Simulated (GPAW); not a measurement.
Consider C vacancy in HfC.

```
Hf C
1.0
     0.00000    4.65000    4.65000
     4.65000    0.00000    4.65000
     4.65000    4.65000    0.00000
Hf C
8 7
Direct
  0.25000 0.25000 0.25000
  0.25515 0.25515 0.74485
  0.25515 0.74485 0.25515
  0.74485 0.25515 0.25515
  0.25515 0.74485 0.74485
  0.74485 0.25515 0.74485
  0.74485 0.74485 0.25515
  0.75000 0.75000 0.75000
  0.00000 0.00000 0.50000
  0.00000 0.50000 0.00000
  0.50000 0.00000 0.00000
  0.00000 0.50000 0.50000
  0.50000 0.00000 0.50000
  0.50000 0.50000 0.00000
  0.50000 0.50000 0.50000
```

Absorber: atom 10, with 6 Hf at 2.32 Å (octahedral). Method: GPAW, PBE, excited-electron core hole (neutral cell), 15-atom cell with 6.6 Å between holes, 4×4×4 k points, dipole transitions, Gaussian full width 0.9 eV up to 4 eV, rising linearly to 3.5 eV at 25 eV, without spin-orbit coupling.

The database entry behind the starting cell differs from later determinations by our own check (about 0.2 % long), so it need not match the best structure at ambient conditions.

Q: What does the C K edge look like?

Main maxima up to 24 eV above the zero (height): 4.9 eV (1.78) and 10.1 eV (2.06). A K edge sees empty p states; the first features are C p mixed into the empty d states of the Hf neighbours, and the broad ones above probably into the cations' higher empty bands. The total-energy difference is 281.26 eV. The functional leaves an error of a few eV in such absolute values.

The C K spectrum (energy from the lowest empty level; intensity scaled to a mean of 1 over the first 20 eV):

```tsv
E (eV)	isotropic	ε ∥ x	ε ∥ y
-2.0	0.00	0.00	0.00
-1.0	0.00	0.00	0.00
0.0	0.33	0.42	0.14
1.0	0.76	0.84	0.61
2.0	0.87	0.74	1.11
3.0	0.96	0.89	1.11
4.0	1.52	1.77	1.02
5.0	1.77	1.69	1.94
6.0	1.04	1.07	0.98
7.0	0.91	0.93	0.88
8.0	1.21	1.23	1.17
9.0	1.72	1.72	1.71
10.0	2.05	2.05	2.07
11.0	1.80	1.71	1.99
12.0	1.32	1.32	1.31
13.0	0.95	0.92	1.01
14.0	0.68	0.65	0.75
15.0	0.57	0.57	0.58
16.0	0.52	0.54	0.49
17.0	0.43	0.46	0.36
18.0	0.26	0.30	0.19
19.0	0.18	0.20	0.14
20.0	0.23	0.25	0.21
21.0	0.33	0.35	0.31
22.0	0.44	0.45	0.42
23.0	0.54	0.55	0.52
24.0	0.64	0.64	0.63
25.0	0.70	0.70	0.71
26.0	0.79	0.78	0.81
27.0	0.94	0.91	0.99
```

The hole lies in one spin channel, while the script sums the empty states of both and takes the lower zero; where the two channels are split, this blurs and shifts the curve. The starting moments shrank to 0.00 μB or less, so this is hardly a magnetic state. In so small a cell the defects form an ordered array, and no site is far from one. The mesh is coarse (0.29 Å⁻¹ between points), so small maxima may be mesh ripples.

What the underlying runs cost (GPAW, PBE, spin-polarised, Hf8C7, 15 atoms, k-mesh 3×3×3, cutoff 400 eV), all on 4 MPI ranks of Arm Neoverse V1, shared host:

| run | spectrum's k-mesh | empty bands | core hole | wall time |
| --- | --- | --- | --- | --- |
| SCF | – | – | – | 85 s |
| core-level spectrum | 4×4×4 | 136 | XCH | 4.7 min |

[Banner, clock and machine lines of the logs are left out without a mark of their own.]

[Logs are printed without paths, hosts, clocks, repeated set-up lines and the standing remarks that a program may print on its own settings, such as how far it seeks lower states.]

[Hosts, paths, dates, database ids (printed as entryN), source tags and the programs' standing remarks are cut or masked in the printed files.]

[Lists of maxima count a maximum above −3 eV only where it reaches 4 % of the highest in the window and stands out from its surroundings by 2 % of it (1.5 % where it reaches 55 %); shoulders and weaker maxima are passed over, and of the rest the first, up to two pre-edge ones and the few strongest are named.]
